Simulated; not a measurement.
# N_C in C (Fd-3m), charge +1, part 2 of 2

Wanted: the geometry of N_C at charge +1 in C (Fd-3m), and the states that it brings. We take a cell of 216 host atoms with 1 C taken out and 1 N put in.

Plane-wave PAW DFT, PBEsol and HSE06; relaxation and single points of a defect supercell at fixed charge in a uniform background.

So far. Step 3 (Levels and charges at this geometry): Under PBEsol at the first k-point of a 2×2×2 shifted mesh, the highest filled state is spread over 212 of 216 atoms, and the lowest empty one, 4.19 eV above it, is spread over 31 of 216 atoms.

**4. Relaxing the atoms, HSE06**

Level of this step: plane-wave PAW DFT, HSE06; relaxation of all atoms of a supercell at fixed charge in a uniform background.

A change of functional changes the forces, most of all where a carrier localises, so the structure is relaxed again under HSE06.

The sampling is now the zone centre alone.

File qp1.hrelax/input.yaml:

```yaml
crystal:
  checkpoint: "../qp1.relax.run"
  host: checkpoint
total_charge: 1
basis:
  ecutwfc: 420
  xc_grid: 2
hamiltonian:
  xc: hse06
kpoints:
  mp_grid: { grid: [1, 1, 1] }
scf:
  occupations: { method: fixed }
  max_iter: 100
output:
  forces: true
  charged_corrections:
    epsilon: 5.87
    static_epsilon: 5.87
    defect_position: [0.416667, 0.416667, 0.416667]
relax:
  f_tol: 0.02
  max_steps: 40
  escape_saddle: false
checkpoint:
  read: "../qp1.relax.run"
  write: "../qp1.hrelax.run"
  compress: false
  write_wavefunctions: true
  write_every: 100000
```

Command:

```
> dft run input.yaml --threads 10 --pin off --max-ram 65945MiB --backend cuda --events-out ev --progress --plain --runs-dir out
```

Numbers of over 12 decimals in the logs are rounded to 6 here.

The program printed:

```text
[...]
Warning: checkpoint.read: hamiltonian.xc differs: saved pbesol, current hse06; the SCF iterates under this deck's functional from the saved state
[...]
exact exchange: scf.exx.singularity resolves to wigner_seitz, which cuts the screened interaction at the faces of the exchange supercell's Wigner-Seitz cell, so that each pair interacts once, at the shortest of its separations (the periodic images that this [...]
[...]
davidson cushion auto → on  (no smearing: the cushion is to keep the highest requested band from converging to the state above it; pin scf.eigensolver.cushion to override)
[...]
GPU FFT provider: cuFFT
GPU libraries: cuBLAS 13.8.2, cuFFT 12.4.0, cuSOLVER 12.3.4
Crystal: 216 atoms, lattice volume = 1203.251 Å³
Basis set: ecut = 420 eV, 23583 PW (Γ), exchange–correlation on 144×144×144 points (8 copies of the dense FFT grid, shifted against one another)
[...]
guard bands above this table: 59 of the run's 648 bands. The solve was not asked for them (output.publish_guard_bands: true or output.eigenvalues: true publishes all)
--- Relaxed structure (3 steps of the walk, 3 accepted, 0 SCFs on fresh bases) ---
  F+E_penalty+E_count = -54335.04568192 eV   max|allowed force component| = 2.854e-3 eV/Å
  atoms:
[...]
- { symbol: C, position: [2.407373139263597e-5, 0.166636, 0.166727] }
    [... 13 atoms left out ...]
    - { symbol: C, position: [0.250191, 0.250159, 0.417411] }
    [... 14 atoms left out ...]
    - { symbol: C, position: [0.250191, 0.417320, 0.250250] }
    [... 46 atoms left out ...]
    - { symbol: C, position: [0.417352, 0.250159, 0.250250] }
    [... 23 atoms left out ...]
    - { symbol: C, position: [0.416049, 0.583175, 0.250259] }
    - { symbol: C, position: [0.583207, 0.416017, 0.250259] }
    [... 1 atom left out ...]
    - { symbol: C, position: [0.332851, 0.332818, 0.332910] }
    - { symbol: C, position: [0.332863, 0.500521, 0.500612] }
    - { symbol: C, position: [0.500553, 0.332831, 0.500612] }
    - { symbol: C, position: [0.500553, 0.500521, 0.332923] }
    - { symbol: N, position: [0.416702, 0.416670, 0.416761] }
    [... 107 atoms left out ...]
[key lines of the parts left out:]
Free energy (F): -54335.045682 eV
Fermi energy:    13.010984 eV
```

Run time: 21 s. Hardware: 1 × NVIDIA H100 80GB HBM3 with 10 threads of AMD EPYC 7R13 (Zen 3), shared host; peak memory 2.8 GiB.

No atom moved by 0.005 Å in the relaxation.

The largest force component ends at 0.0029 eV/Å, within the tolerance of 0.02 eV/Å. The energy fell by 0.00 eV.

Neighbours of N109 at the end:

```
atom  distance (Å)
C108         1.545
C106         1.545
C107         1.545
C105         1.545
 C40         2.505
 C86         2.505
 C39         2.505
 C88         2.505
C103         2.505
C102         2.505
 C31         2.505
 C78         2.505
 C16         2.505
C111         2.505
C110         2.505
C112         2.505
```

**5. Single point on the relaxed structure**

This run also reports how far each state near the gap is spread.

File qp1.hyb/input.yaml:

```yaml
crystal:
  checkpoint: "../qp1.hrelax.run"
  host: checkpoint
total_charge: 1
basis:
  ecutwfc: 420
  xc_grid: 2
hamiltonian:
  xc: hse06
kpoints:
  mp_grid: { grid: [1, 1, 1] }
scf:
  occupations: { method: fixed }
  max_iter: 100
output:
  forces: true
  charged_corrections:
    epsilon: 5.87
    static_epsilon: 5.87
    defect_position: [0.416667, 0.416667, 0.416667]
  eigenvalues: true
  eigenstates: { localisation: true }
  populations: true
checkpoint:
  read: "../qp1.hrelax.run"
  write: "../qp1.hyb.run"
  compress: false
  write_wavefunctions: false
  write_every: 100000
```

The program printed:

```text
[...]
Warning: at least one further symmetry operation maps every atom of the structure, as the run holds it, onto an atom to within 1.54e-5 (fractional), and is not used: to satisfy it, and what else the atoms miss by up to 2.00e-5, twice [...]
[...]
GPU FFT provider: cuFFT
GPU libraries: cuBLAS 13.8.2, cuFFT 12.4.0, cuSOLVER 12.3.4
Crystal: 216 atoms, lattice volume = 1203.251 Å³
Basis set: ecut = 420 eV, 23583 PW (Γ), exchange–correlation on 144×144×144 points (8 copies of the dense FFT grid, shifted against one another)
Bands: 648, of which v1, the nominal top of the filled ones, is band 432 counted from 1 (431 counted from 0)
Symmetry: 6 space group operations
[...]
k-points: 1
[...]
Stability of the state it starts from, as read at its close in the unpolarized treatment: not read, because the functional holds exact exchange (a hybrid, or Hartree-Fock), whose exchange loop this test does not read (fock_operator)
[...]
[... 1 atom left out ...]
  atom 105  C     -0.00021008    -0.00021008    -0.00021008
  atom 106  C     -0.00284084    -0.00015833    -0.00015833
  atom 107  C     -0.00015833    -0.00284084    -0.00015833
  atom 108  C     -0.00015833    -0.00015833    -0.00284084
  atom 109  N      0.00143609     0.00143609     0.00143609
  [... 107 atoms left out ...]
  max |Σ_I F_I| component: 9.41e-7 eV/Å
--- Charged-cell corrections in eV (Makov–Payne, q = +1.000 e, ε = 5.870) ---
[...]
E_corr1          = +0.327192  (monopole, q²α_M/2εL)
[...]
--- Band table (eV) ---
[...]
--- Löwdin populations: 216 sites ---
  site symbol       q [e]
     0      C      3.9824
     1      C      3.9822
  [... 28 atoms left out ...]
    30      C      3.9878
  [... 8 atoms left out ...]
    39      C      3.9878
  [... 37 atoms left out ...]
    77      C      3.9878
  [... 23 atoms left out ...]
   101      C      3.9878
   102      C      3.9878
  [... 1 atom left out ...]
   104      C      3.8882
   105      C      3.8882
   106      C      3.8882
   107      C      3.8882
   108      N      4.9641
  [... 107 atoms left out ...]
  spilling = 0.003574 (of n_electrons = 864.000000)
[key lines of the parts left out:]
Free energy (F): -54335.045682 eV
Fermi energy:    13.010983 eV
```

Wall time 9.8 s (1 × NVIDIA H100 80GB HBM3 with 10 threads); peak memory 2.7 GiB.

Under HSE06 at the zone centre alone, the highest filled state is spread over 213 of 216 atoms, and the lowest empty one, 4.89 eV above it, is spread over 55 of 216 atoms.

**6. Single point**

The energy is taken again at one point at (¼, ¼, ¼), on the same structure.

The sampling is now one point at (¼, ¼, ¼).

File qp1.hybq/input.yaml:

```yaml
crystal:
  checkpoint: "../qp1.hrelax.run"
  host: checkpoint
total_charge: 1
basis:
  ecutwfc: 420
  xc_grid: 2
hamiltonian:
  xc: hse06
kpoints:
  mp_grid: { grid: [1, 1, 1], shift: [0.25, 0.25, 0.25] }
scf:
  occupations: { method: fixed }
  max_iter: 100
output:
  forces: true
  charged_corrections:
    epsilon: 5.87
    static_epsilon: 5.87
    defect_position: [0.416667, 0.416667, 0.416667]
  eigenvalues: true
checkpoint:
  read: "../qp1.hrelax.run"
  write: "../qp1.hybq.run"
  compress: false
  write_wavefunctions: false
  write_every: 100000
```

The program printed:

```text
[...]
Warning: kpoints.mp_grid.shift: disabling space-group detection — at a shift other than 0 and half a step a hybrid functional's run that is held to the crystal's symmetry can end above its lowest state, and by default nothing tells of it, so the full k-mesh [...]
[...]
GPU FFT provider: cuFFT
GPU libraries: cuBLAS 13.8.2, cuFFT 12.4.0, cuSOLVER 12.3.4
Crystal: 216 atoms, lattice volume = 1203.251 Å³
Basis set: ecut = 420 eV, 23583 PW (Γ), exchange–correlation on 144×144×144 points (8 copies of the dense FFT grid, shifted against one another)
Bands: 648, of which v1, the nominal top of the filled ones, is band 432 counted from 1 (431 counted from 0)
Symmetry: 1 space group operations
k-points: 1
[...]
GPU buffer pool allocated for 373248 grid points (all kernels)
[...]
SCF iter   5: F=-54319.670642 eV  HF=-54319.671546 eV  |F-HF|=9.04e-4  |Δ(HF+E_count)|=   1.73e-4  Δρ=1.67e-4  dr2=9.86e-4  ethr=2.33e-7  ⟨swp⟩=5.0  Hψ=1749  notcnv=0
[...]
Fermi energy:    12.667797 eV
[...]
--- Forces (eV/Å), atoms counted from 1 ---
  atom   1  C     -0.00801410    -0.00801312    -0.00801661
  atom   2  C     -0.00819426    -0.00824066    -0.00824570
  [... 28 atoms left out ...]
  atom  31  C      0.00879981     0.00367696     0.00879455
  [... 8 atoms left out ...]
  atom  40  C      0.00737290     0.00742240     0.01253147
  [... 37 atoms left out ...]
  atom  78  C      0.00367840     0.00879678     0.00879531
  [... 23 atoms left out ...]
  atom 102  C      0.01253061     0.00742140     0.00737491
  atom 103  C      0.00742851     0.01253215     0.00737576
  [... 1 atom left out ...]
  atom 105  C     -0.01136692    -0.01136749    -0.01136982
  atom 106  C     -0.00529628     0.00014053     0.00014165
  atom 107  C      0.00014106    -0.00529639     0.00014116
  atom 108  C      0.00014098     0.00014082    -0.00529414
  atom 109  N     -0.00070477    -0.00070513    -0.00070442
  [... 107 atoms left out ...]
  max |Σ_I F_I| component: 4.45e-5 eV/Å
--- Charged-cell corrections in eV (Makov–Payne, q = +1.000 e, ε = 5.870) ---
[...]
E_corr1          = +0.327192  (monopole, q²α_M/2εL)
[...]
--- Band table (eV) ---
[...]
[key lines of the parts left out:]
Free energy (F): -54336.650022 eV
```

It took 23 s on 1 × NVIDIA H100 80GB HBM3 with 10 threads; peak memory 5 GiB.

Under HSE06 at one point at (¼, ¼, ¼) the largest force component on this structure is 0.01 eV/Å. Filled and empty levels lie 5.57 eV apart.

From the caveats of place-levels on the HSE06 run of this state at one point at (¼, ¼, ¼), each cut to its opening words:

- charge +1: how wide its charge is, is not read beside other atoms or cores, and a band state would take no correction

**7. Summary of results**

```json
{
  "charge": "+1",
  "total moment": "none, the run has no spin polarisation",
  "energy gained in the first finished relaxation of this state as set up": "12.42 eV, from the randomly displaced start",
  "largest displacement from the ideal sites (HSE06)": "0.01 Å, counted against the far atoms",
  "neighbours of N109 (HSE06)": "C 1.54, C 1.54, C 1.54, C 1.54, C 2.50, C 2.50, C 2.50, C 2.50, C 2.50, C 2.50, C 2.50, C 2.50, C 2.50, C 2.50 Å",
  "correction by place-levels, image charge and alignment (HSE06)": "0.32 eV",
  "move of N109 off its site": "0.00 Å",
  "highest filled state at the first k-point (PBEsol, 2×2×2 shifted mesh)": "spread over 212 of 216 atoms",
  "lowest empty state at the first k-point (PBEsol, 2×2×2 shifted mesh)": "4.19 eV above it, spread over 31 of 216 atoms",
  "highest filled state at the first k-point (HSE06, zone centre alone)": "spread over 213 of 216 atoms",
  "lowest empty state at the first k-point (HSE06, zone centre alone)": "4.89 eV above it, spread over 55 of 216 atoms"
}
```

**Reading.** At charge +1 the cell relaxes by 12.42 eV from its start (a figure that depends in part on that start) in its first finished relaxation; after the last one (HSE06) atoms stand up to 0.01 Å from the ideal sites; at the first k-point (PBEsol, 2×2×2 shifted mesh) the highest filled state is spread over 212 of 216 atoms and the lowest empty one lies 4.19 eV above it. place-levels (HSE06) holds charge +1 at 0 μB, and puts (+1/0) at 3.50 eV above the valence top, with a gap of 5.32 eV. The energy fell by 12.423 eV from the randomly displaced start; against the sites as typed, C105 ends farthest off, by 0.01 Å. Keep in mind (HSE06 results): no wide search over starts, one cell size, no temperature.

[Logs are printed without paths, hosts, clocks, repeated set-up lines and the standing remarks that a program may print on its own settings, such as how far it seeks lower states.]

[Hosts, paths, dates, database ids (printed as entryN), source tags and the programs' standing remarks are cut or masked in the printed files.]

[A defect's name tells the site on which it was built; relaxed atoms can leave that site.]

[For some hosts the program warned that the k-mesh of the response run may be too coarse for force constants and the static dielectric constant; such warnings are not shown here.]
